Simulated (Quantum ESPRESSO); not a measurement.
# CaF2 (Fluorite): modes at Γ and the response to a field, part 2 of 4

Which modes does CaF2 (Fluorite) have at the zone centre?

Quantum ESPRESSO 7.5; DFT LDA, scalar-relativistic, plane waves, GBRV ultrasoft pseudopotentials.

So far. Step 2 (A first look): A gap of 6.9 eV opens on this mesh, so the crystal is taken as an insulator; the start stands at -6.4 GPa. Step 4 (Self-consistent run for the response): The cell stands at -0.002 GPa, close enough for phonons.

## (5) Linear response at Γ

At q = 0 one unit cell holds all displacements; symmetry groups them into irreducible representations that are solved one by one. The response to a field gives ε∞ and the Born charges, which polar modes need.

Input file ph.in:

```
phonons
&INPUTPH
  prefix = 'x'
  outdir = './tmp'
  fildyn = 'g.dyn'
  tr2_ph = 1.0d-18
  epsil  = .true.
/
0.000000000000 0.000000000000 0.000000000000
```

The run is started by

```sh
> OMP_NUM_THREADS=1 mpirun -n 4 ph.x -nk 4 -in ph.in > ph.out
```

The log of the run:

```text
[banners, grids, parts of the stress and lines that vanish by symmetry left out]
[banner, memory and clock lines left out]
Program PHONON v.7.5

     ./tmp/x.save/

     IMPORTANT: XC functional enforced from input :
     Exchange-correlation= PZ
                           (   1   1   0   0   0   0   0)
     Any further DFT definition will be discarded
     Please, verify this is what you really want

     G-vector sticks info

     Check: negative core charge=   -0.000002
     Reading collected, re-writing distributed wavefunctions in ./tmp/

     Number and degeneracy of irreps per q-point
       N         xq(1)         xq(2)         xq(3)   N irreps
       1   0.000000000   0.000000000   0.000000000       3
        3   3   3

     Calculation of q =    0.0000000   0.0000000   0.0000000

     phonons

     bravais-lattice index     =            2
     lattice parameter (alat)  =      10.0649  a.u.
     unit-cell volume          =     254.8979 (a.u.)^3
     number of atoms/cell      =            3
     number of atomic types    =            2
     kinetic-energy cut-off    =      55.0000  Ry
     charge density cut-off    =     440.0000  Ry
     convergence threshold     =      1.0E-18
     beta                      =       0.7000
     number of iterations used =            4
     Exchange-correlation= PZ
                           (   1   1   0   0   0   0   0)

     celldm(1)=   10.06488  celldm(2)=    0.00000  celldm(3)=    0.00000
     celldm(4)=    0.00000  celldm(5)=    0.00000  celldm(6)=    0.00000

     crystal axes: (cart. coord. in units of alat)
               a(1) = ( -0.5000  0.0000  0.5000 )
               a(2) = (  0.0000  0.5000  0.5000 )
               a(3) = ( -0.5000  0.5000  0.0000 )

     reciprocal axes: (cart. coord. in units 2 pi/alat)
               b(1) = ( -1.0000 -1.0000  1.0000 )
               b(2) = (  1.0000  1.0000  1.0000 )
               b(3) = ( -1.0000  1.0000 -1.0000 )

     Atoms inside the unit cell:

     Cartesian axes

     site n.  atom      mass           positions (alat units)
        1  Ca     40.0780   tau(    1) = (    0.00000    0.00000    0.00000  )
        2  F      18.9984   tau(    2) = (   -0.75000    0.75000    0.75000  )
        3  F      18.9984   tau(    3) = (   -0.25000    0.25000    0.25000  )

     Computing dynamical matrix for
                    q = (   0.0000000   0.0000000   0.0000000 )

     49 Sym.Ops. (with q -> -q+G )

     G cutoff = 1129.0428  (  39693 G-vectors)     FFT grid: ( 48, 48, 48)
     G cutoff =  564.5214  (  14163 G-vectors)  smooth grid: ( 36, 36, 36)
     number of k points=    29
                       cart. coord. in units 2pi/alat
        k(    1) = (   0.0000000   0.0000000   0.0000000), wk =   0.0039062
        k(    2) = (  -0.1250000   0.1250000  -0.1250000), wk =   0.0312500
        k(    3) = (  -0.2500000   0.2500000  -0.2500000), wk =   0.0312500
        [... further k-points left out ...]

     PseudoPot. # 1 for Ca read from file:
     ./pseudo/Ca.upf
     Pseudo is Ultrasoft + core correction, Zval = 10.0
     Using radial grid of  845 points,  6 beta functions with:
                l(1) =   0
                l(2) =   0
                l(3) =   1
                l(4) =   1
                l(5) =   2
                l(6) =   2
     Q(r) pseudized with  8 coefficients,  rinner =    1.500   1.500   1.500
                                                       1.500   1.500

     PseudoPot. # 2 for F  read from file:
     ./pseudo/F.upf
     Pseudo is Ultrasoft, Zval =  7.0
     Using radial grid of  799 points,  4 beta functions with:
                l(1) =   0
                l(2) =   0
                l(3) =   1
                l(4) =   1
     Q(r) pseudized with  8 coefficients,  rinner =    0.950   0.950   0.950

     Mode symmetry, O_h (m-3m)  point group:

     Electric field:
     Dielectric constant
     Born effective charges as d Force / d E

     Atomic displacements:
     There are    3 irreducible representations

     Representation     1      3 modes -  To be done

     Representation     2      3 modes -  To be done

     Representation     3      3 modes -  To be done

     Alpha used in Ewald sum =   2.8000

     Electric Fields Calculation

      iter #   1   av.it.:   5.0
      thresh= 1.000E-02 alpha_mix =  0.700 |ddv_scf|^2 =  7.465E-09

      iter #   2   av.it.:  10.5
      thresh= 8.640E-06 alpha_mix =  0.700 |ddv_scf|^2 =  8.326E-10

      iter #   3   av.it.:  10.4
      thresh= 2.886E-06 alpha_mix =  0.700 |ddv_scf|^2 =  1.369E-11

      iter #   4   av.it.:  10.4
      thresh= 3.700E-07 alpha_mix =  0.700 |ddv_scf|^2 =  2.514E-13

      iter #   5   av.it.:  10.0
      thresh= 5.014E-08 alpha_mix =  0.700 |ddv_scf|^2 =  2.589E-15

      iter #   6   av.it.:  10.4
      thresh= 5.088E-09 alpha_mix =  0.700 |ddv_scf|^2 =  3.592E-18

      iter #   7   av.it.:  10.3
      thresh= 1.895E-10 alpha_mix =  0.700 |ddv_scf|^2 =  1.661E-19

     End of electric fields calculation

          Dielectric constant in cartesian axis

          (       2.362699283      -0.000000000      -0.000000000 )
          (      -0.000000000       2.362699283      -0.000000000 )
          (      -0.000000000      -0.000000000       2.362699283 )

          Effective charges (d Force / dE) in cartesian axis without acoustic sum rule applied (asr)

           atom    1  Ca    Mean Z*:        2.37729
      Ex  (        2.37729       -0.00000       -0.00000 )
      Ey  (       -0.00000        2.37729        0.00000 )
      Ez  (       -0.00000        0.00000        2.37729 )
           atom    2  F     Mean Z*:       -1.18679
      Ex  (       -1.18679       -0.00000       -0.00000 )
      Ey  (       -0.00000       -1.18679        0.00000 )
      Ez  (       -0.00000        0.00000       -1.18679 )
           atom    3  F     Mean Z*:       -1.18679
      Ex  (       -1.18679       -0.00000       -0.00000 )
      Ey  (        0.00000       -1.18679        0.00000 )
      Ez  (       -0.00000        0.00000       -1.18679 )

          Effective charges Sum: Mean:        0.00371
              0.00371       -0.00000       -0.00000
             -0.00000        0.00371        0.00000
             -0.00000        0.00000        0.00371

          Effective charges (d Force / dE) in cartesian axis with asr applied:
           atom    1  Ca    Mean Z*:        2.37605
      E*x (        2.37605       -0.00000        0.00000 )
      E*y (       -0.00000        2.37605       -0.00000 )
      E*z (        0.00000       -0.00000        2.37605 )
           atom    2  F     Mean Z*:       -1.18803
      E*x (       -1.18803        0.00000       -0.00000 )
      E*y (        0.00000       -1.18803        0.00000 )
      E*z (        0.00000        0.00000       -1.18803 )
           atom    3  F     Mean Z*:       -1.18803
      E*x (       -1.18803       -0.00000       -0.00000 )
      E*y (        0.00000       -1.18803       -0.00000 )
      E*z (       -0.00000       -0.00000       -1.18803 )

     Representation #   1 modes #   1   2   3

     Self-consistent Calculation

      iter #   1   av.it.:   5.7
      thresh= 1.000E-02 alpha_mix =  0.700 |ddv_scf|^2 =  7.051E-07

      iter #   2   av.it.:  10.1
      thresh= 8.397E-05 alpha_mix =  0.700 |ddv_scf|^2 =  7.470E-10

      iter #   3   av.it.:  10.6
      thresh= 2.733E-06 alpha_mix =  0.700 |ddv_scf|^2 =  8.521E-12

      iter #   4   av.it.:  10.7
      thresh= 2.919E-07 alpha_mix =  0.700 |ddv_scf|^2 =  3.838E-14

      iter #   5   av.it.:   9.8
      thresh= 1.959E-08 alpha_mix =  0.700 |ddv_scf|^2 =  6.282E-17

      iter #   6   av.it.:  10.7
      thresh= 7.926E-10 alpha_mix =  0.700 |ddv_scf|^2 =  7.049E-19

     End of self-consistent calculation

     Convergence has been achieved

     Representation #   2 modes #   4   5   6

     Self-consistent Calculation

      iter #   1   av.it.:   5.8
      thresh= 1.000E-02 alpha_mix =  0.700 |ddv_scf|^2 =  3.984E-07

[...]
End of self-consistent calculation

     Convergence has been achieved

     Representation #   3 modes #   7   8   9

     Self-consistent Calculation

      iter #   1   av.it.:   5.9
      thresh= 1.000E-02 alpha_mix =  0.700 |ddv_scf|^2 =  7.092E-07

      iter #   2   av.it.:  10.5
      thresh= 8.421E-05 alpha_mix =  0.700 |ddv_scf|^2 =  7.239E-08

      iter #   3   av.it.:  10.6
      thresh= 2.690E-05 alpha_mix =  0.700 |ddv_scf|^2 =  3.921E-10

      iter #   4   av.it.:  10.0
      thresh= 1.980E-06 alpha_mix =  0.700 |ddv_scf|^2 =  5.986E-13

      iter #   5   av.it.:  10.8
      thresh= 7.737E-08 alpha_mix =  0.700 |ddv_scf|^2 =  3.503E-15

      iter #   6   av.it.:  10.7
      thresh= 5.918E-09 alpha_mix =  0.700 |ddv_scf|^2 =  1.851E-17

      iter #   7   av.it.:  11.0
      thresh= 4.302E-10 alpha_mix =  0.700 |ddv_scf|^2 =  3.910E-19

     End of self-consistent calculation

     Convergence has been achieved

     Number of q in the star =    1
     List of q in the star:
          1   0.000000000   0.000000000   0.000000000

          Dielectric constant in cartesian axis

          (       2.362699283      -0.000000000      -0.000000000 )
          (      -0.000000000       2.362699283      -0.000000000 )
          (      -0.000000000      -0.000000000       2.362699283 )

          Effective charges (d Force / dE) in cartesian axis without acoustic sum rule applied (asr)

           atom    1  Ca    Mean Z*:        2.37729
      Ex  (        2.37729       -0.00000       -0.00000 )
      Ey  (       -0.00000        2.37729        0.00000 )
      Ez  (       -0.00000        0.00000        2.37729 )
           atom    2  F     Mean Z*:       -1.18679
      Ex  (       -1.18679       -0.00000       -0.00000 )
      Ey  (       -0.00000       -1.18679        0.00000 )
      Ez  (       -0.00000        0.00000       -1.18679 )
           atom    3  F     Mean Z*:       -1.18679
      Ex  (       -1.18679       -0.00000       -0.00000 )
      Ey  (        0.00000       -1.18679        0.00000 )
      Ez  (       -0.00000        0.00000       -1.18679 )

          Effective charges Sum: Mean:        0.00371
              0.00371       -0.00000       -0.00000
             -0.00000        0.00371        0.00000
             -0.00000        0.00000        0.00371

          Effective charges (d Force / dE) in cartesian axis with asr applied:
           atom    1  Ca    Mean Z*:        2.37605
      E*x (        2.37605       -0.00000        0.00000 )
      E*y (       -0.00000        2.37605       -0.00000 )
      E*z (        0.00000       -0.00000        2.37605 )
           atom    2  F     Mean Z*:       -1.18803
      E*x (       -1.18803        0.00000       -0.00000 )
      E*y (        0.00000       -1.18803        0.00000 )
      E*z (        0.00000        0.00000       -1.18803 )
           atom    3  F     Mean Z*:       -1.18803
      E*x (       -1.18803       -0.00000       -0.00000 )
      E*y (        0.00000       -1.18803       -0.00000 )
      E*z (       -0.00000       -0.00000       -1.18803 )

     Diagonalizing the dynamical matrix

     q = (    0.000000000   0.000000000   0.000000000 )

 **************************************************************************
     freq (    1) =      -0.279226 [THz] =      -9.313978 [cm-1]
     freq (    2) =      -0.279226 [THz] =      -9.313978 [cm-1]
     freq (    3) =      -0.279226 [THz] =      -9.313978 [cm-1]
     freq (    4) =       8.349272 [THz] =     278.501735 [cm-1]
     freq (    5) =       8.349272 [THz] =     278.501735 [cm-1]
     freq (    6) =       8.349272 [THz] =     278.501735 [cm-1]
     freq (    7) =      10.161457 [THz] =     338.949730 [cm-1]
     freq (    8) =      10.161457 [THz] =     338.949730 [cm-1]
     freq (    9) =      10.161457 [THz] =     338.949730 [cm-1]
 **************************************************************************

     Mode symmetry, O_h (m-3m)  point group:

     freq (   1-   3) =         -9.3  [cm-1]   --> T_1u G_15  G_4- I
     freq (   4-   6) =        278.5  [cm-1]   --> T_1u G_15  G_4- I
     freq (   7-   9) =        338.9  [cm-1]   --> T_2g G_25' G_5+ R
```

Elapsed: 100 s, on 4 MPI ranks of Intel Xeon Platinum 8488C (Sapphire Rapids), shared host.

Numbers from this step:

| Property | Result |
| --- | --- |
| miss of the charge sum rule | 0.003710 e |
| largest acoustic frequency at the zone centre before the sum rule | -9.31 cm⁻¹ |
| highest optical zone-centre mode (no LO-TO term) | 338.9 cm⁻¹ |
| lowest optical zone-centre mode | 278.5 cm⁻¹ |
| mean high-frequency dielectric constant | 2.363 |
| largest Born charge in size (third of the trace) | 2.377 e |

Born charge (rows field, columns displacement), before the sum rule (e), principal values of the symmetric part by kind of site:

| atom | atoms with these values | low | middle | high | mean |
| --- | --- | --- | --- | --- | --- |
| Ca1 | 1 | 2.38 | 2.38 | 2.38 | 2.38 |
| F2 | 2 | -1.19 | -1.19 | -1.19 | -1.19 |

In full for F2:

```
-1.19  0.00  0.00
 0.00 -1.19  0.00
 0.00  0.00 -1.19
```

High-frequency dielectric tensor:

```
2.36 0.00 0.00
0.00 2.36 0.00
0.00 0.00 2.36
```

The acoustic modes at Γ come out as far as 9.3 cm⁻¹ from zero, where they should vanish, a small numerical error; the Born charges miss their sum rule by 0.0037 e, which is good.

## (6) Modes with the sum rule

A rigid shift of the crystal must cost nothing, but grids and finite bases break this; the acoustic sum rule is imposed before the matrix is diagonalised again. With Born charges the intensities follow, and the static dielectric tensor.

Input file dynmat.in:

```
&INPUT
  fildyn = 'g.dyn'
  asr    = 'simple'
  fileig = 'dynmat.eig'
  lperm  = .true.
/
```

The run is started by

```sh
> dynmat.x -in dynmat.in > dynmat.out
```

The log of the run:

```text
[banner, memory and clock lines left out]
Program DYNMAT v.7.5

     Reading Dynamical Matrix from file g.dyn
     ...Force constants read
     ...epsilon and Z* read
     A direction for q was not specified:TO-LO splitting will be absent

     Polarizability (A^3 units)
     multiply by 0.687648 for Clausius-Mossotti correction
         4.095999   -0.000000   -0.000000
        -0.000000    4.095999   -0.000000
        -0.000000   -0.000000    4.095999

     IR activities are in (D/A)^2/amu units

# mode   [cm-1]    [THz]      IR
    1     -0.00   -0.0000    0.0000
    2     -0.00   -0.0000    0.0000
    3      0.00    0.0000    0.0000
    4    278.66    8.3539    6.6779
    5    278.66    8.3539    6.6779
    6    278.66    8.3539    6.6779
    7    339.07   10.1650    0.0000
    8    339.07   10.1650    0.0000
    9    339.07   10.1650    0.0000

Electronic dielectric permittivity tensor (relative, adimensional)
         2.362699   -0.000000   -0.000000
        -0.000000    2.362699   -0.000000
        -0.000000   -0.000000    2.362699

 ... with zone-center polar mode contributions
         7.218736   -0.000000   -0.000000
        -0.000000    7.218736   -0.000000
        -0.000000   -0.000000    7.218736

[end of the log left out, with the tail of the file of modes that dynmat.x writes under the same name]
```

Wall time 1.7 s (1 thread).

This step gave:

| Quantity | Value |
| --- | --- |
| highest optical zone-centre mode (no LO-TO term) | 339.1 cm⁻¹ |
| lowest optical zone-centre mode | 278.7 cm⁻¹ |
| mean static dielectric constant | 7.219 |

Unit eigenvectors of the mass-weighted matrix after the sum rule; no LO-TO term. Modes at Γ, with each element's share of the kinetic energy:

| mode | frequency (cm⁻¹) | symmetry | Ca % | F % |
| --- | --- | --- | --- | --- |
| 1 | 0.0 | acoustic | 51 | 49 |
| 2 | 0.0 | acoustic | 51 | 49 |
| 3 | 0.0 | acoustic | 51 | 49 |
| 4 | 278.7 | T1u | 49 | 51 |
| 5 | 278.7 | T1u | 49 | 51 |
| 6 | 278.7 | T1u | 49 | 51 |
| 7 | 339.1 | T2g | 0 | 100 |
| 8 | 339.1 | T2g | 0 | 100 |
| 9 | 339.1 | T2g | 0 | 100 |

Displacements in mode 4 (278.7 cm⁻¹), the largest set to 1:
```
Ca1 -0.22  0.95  0.00
F2   0.24 -1.00  0.00
F3   0.24 -1.00  0.00
```

Displacements in mode 9 (339.1 cm⁻¹), the largest set to 1:
```
Ca1  0.00  0.00  0.00
F2  -0.04 -0.09  1.00
F3   0.04  0.09 -1.00
```

Degenerate modes summed, no LO-TO term. Lines of the infrared spectrum (strongest = 100):

| position (cm⁻¹) | lines merged | label | IR intensity, relative |
| --- | --- | --- | --- |
| 279 | 3 | T1u | 100 |
| 339 | 3 | T2g | 0.0 |

Static dielectric tensor (ions relaxed, fixed cell):

```
7.22 0.00 0.00
0.00 7.22 0.00
0.00 0.00 7.22
```

The rule moves no optical mode by more than 0.2 cm⁻¹.

## (7) Modes along a direction of q (1 0 0)

A longitudinal polar mode sets up a macroscopic field that stiffens it; the term hangs on the direction from which q goes to zero.

Input file dynmat.in:

```
&INPUT
  fildyn = 'g.dyn'
  asr    = 'simple'
  fileig = 'dynmat.eig'
  q(1)   = 1.0
  q(2)   = 0.0
  q(3)   = 0.0
/
```

The run is started by

```sh
> dynmat.x -in dynmat.in > dynmat.out
```

The log of the run:

```text
[banner, memory and clock lines left out]
Program DYNMAT v.7.5

     Reading Dynamical Matrix from file g.dyn
     ...Force constants read
     ...epsilon and Z* read

     Polarizability (A^3 units)
     multiply by 0.687648 for Clausius-Mossotti correction
         4.095999   -0.000000   -0.000000
        -0.000000    4.095999   -0.000000
        -0.000000   -0.000000    4.095999

     IR activities are in (D/A)^2/amu units

# mode   [cm-1]    [THz]      IR
    1     -0.00   -0.0000    0.0000
    2     -0.00   -0.0000    0.0000
    3      0.00    0.0000    0.0000
    4    278.66    8.3539    6.6779
    5    278.66    8.3539    6.6779
    6    339.07   10.1650    0.0000
    7    339.07   10.1650    0.0000
    8    339.07   10.1650    0.0000
    9    487.08   14.6021    6.6779

[end of the log left out, with the tail of the file of modes that dynmat.x writes under the same name]
```

The job ended after 1.5 s (1 thread).

Read from the output:

```
highest mode moved by the LO-TO term : 487.1 cm⁻¹
```

Zone-centre frequencies as printed; negative means imaginary. Modes:

| mode | frequency (cm⁻¹) |
| --- | --- |
| 1 | 0 |
| 2 | 0 |
| 3 | 0 |
| 4 | 278.7 |
| 5 | 278.7 |
| 6 | 339.1 |
| 7 | 339.1 |
| 8 | 339.1 |
| 9 | 487.1 |

The field moves one mode, from 279 to 487 cm⁻¹; the others stay.

## (8) Ground state, volume × 0.94

Bonds stiffen under compression, so frequencies follow the volume; the atoms are not relaxed anew.

Input file scf.in:

```
&CONTROL
  calculation = 'scf'
  prefix      = 'x'
  outdir      = './tmp'
  pseudo_dir  = './pseudo'
  tprnfor     = .true.
  tstress     = .true.
/
&SYSTEM
  ibrav       = 2
  celldm(1)   = 9.85941972
  nat         = 3
  ntyp        = 2
  ecutwfc     = 55.0
  ecutrho     = 440.0
  occupations = 'fixed'
  nbnd        = 14
/
&ELECTRONS
  conv_thr         = 1.0d-12
  mixing_beta      = 0.7
  electron_maxstep = 100
/
ATOMIC_SPECIES
 Ca     40.0780  Ca.upf
 F      18.9984  F.upf
ATOMIC_POSITIONS crystal
 Ca     0.000000000   0.000000000   0.000000000
 F      0.750000000   0.750000000   0.750000000
 F      0.250000000   0.250000000   0.250000000
K_POINTS automatic
 8 8 8 0 0 0
```

The run is started by

```sh
> OMP_NUM_THREADS=1 mpirun -n 4 pw.x -nk 4 -in scf.in > scf.out
```

The log of the run:

```text
[banners, grids, parts of the stress and lines that vanish by symmetry left out]
[banner, memory and clock lines left out]
Program PWSCF v.7.5

[...]
kinetic-energy cutoff     =      55.0000  Ry
     charge density cutoff     =     440.0000  Ry
     scf convergence threshold =      1.0E-12
[...]
Exchange-correlation=  SLA  PZ   NOGX NOGC
                           (   1   1   0   0   0   0   0)
[...]
48 Sym. Ops., with inversion, found
[...]
number of k points=    29
[...]
End of self-consistent calculation
[...]
highest occupied, lowest unoccupied level (ev):     4.3847   12.1319
!    total energy              =    -172.59091035 Ry
[...]
convergence has been achieved in  13 iterations
[...]
atom    1 type  1   force =     0.00000000    0.00000000    0.00000000
     atom    2 type  2   force =     0.00000000    0.00000000    0.00000000
     atom    3 type  2   force =    -0.00000000   -0.00000000   -0.00000000
     Total force =     0.000000     Total SCF correction =     0.000000
[...]
total   stress  (Ry/bohr**3)                   (kbar)     P=       72.35
[...]
XML data file, charge density, pseudopotentials, collected wavefunctions
```

Elapsed: 12 s, on 4 MPI ranks.

Numbers from this step:

- volume per atom: 11.84 Å³
- pressure: 7.235 GPa
- gap on the k-mesh: 7.747 eV

[end of part 2 of 4]

[Host names and launcher messages were left out of these logs when they were recorded.]

[Logs are printed without paths, hosts, clocks, repeated set-up lines and the standing remarks that a program may print on its own settings, such as how far it seeks lower states.]

[Hosts, paths, dates, database ids (printed as entryN), source tags and the programs' standing remarks are cut or masked in the printed files.]
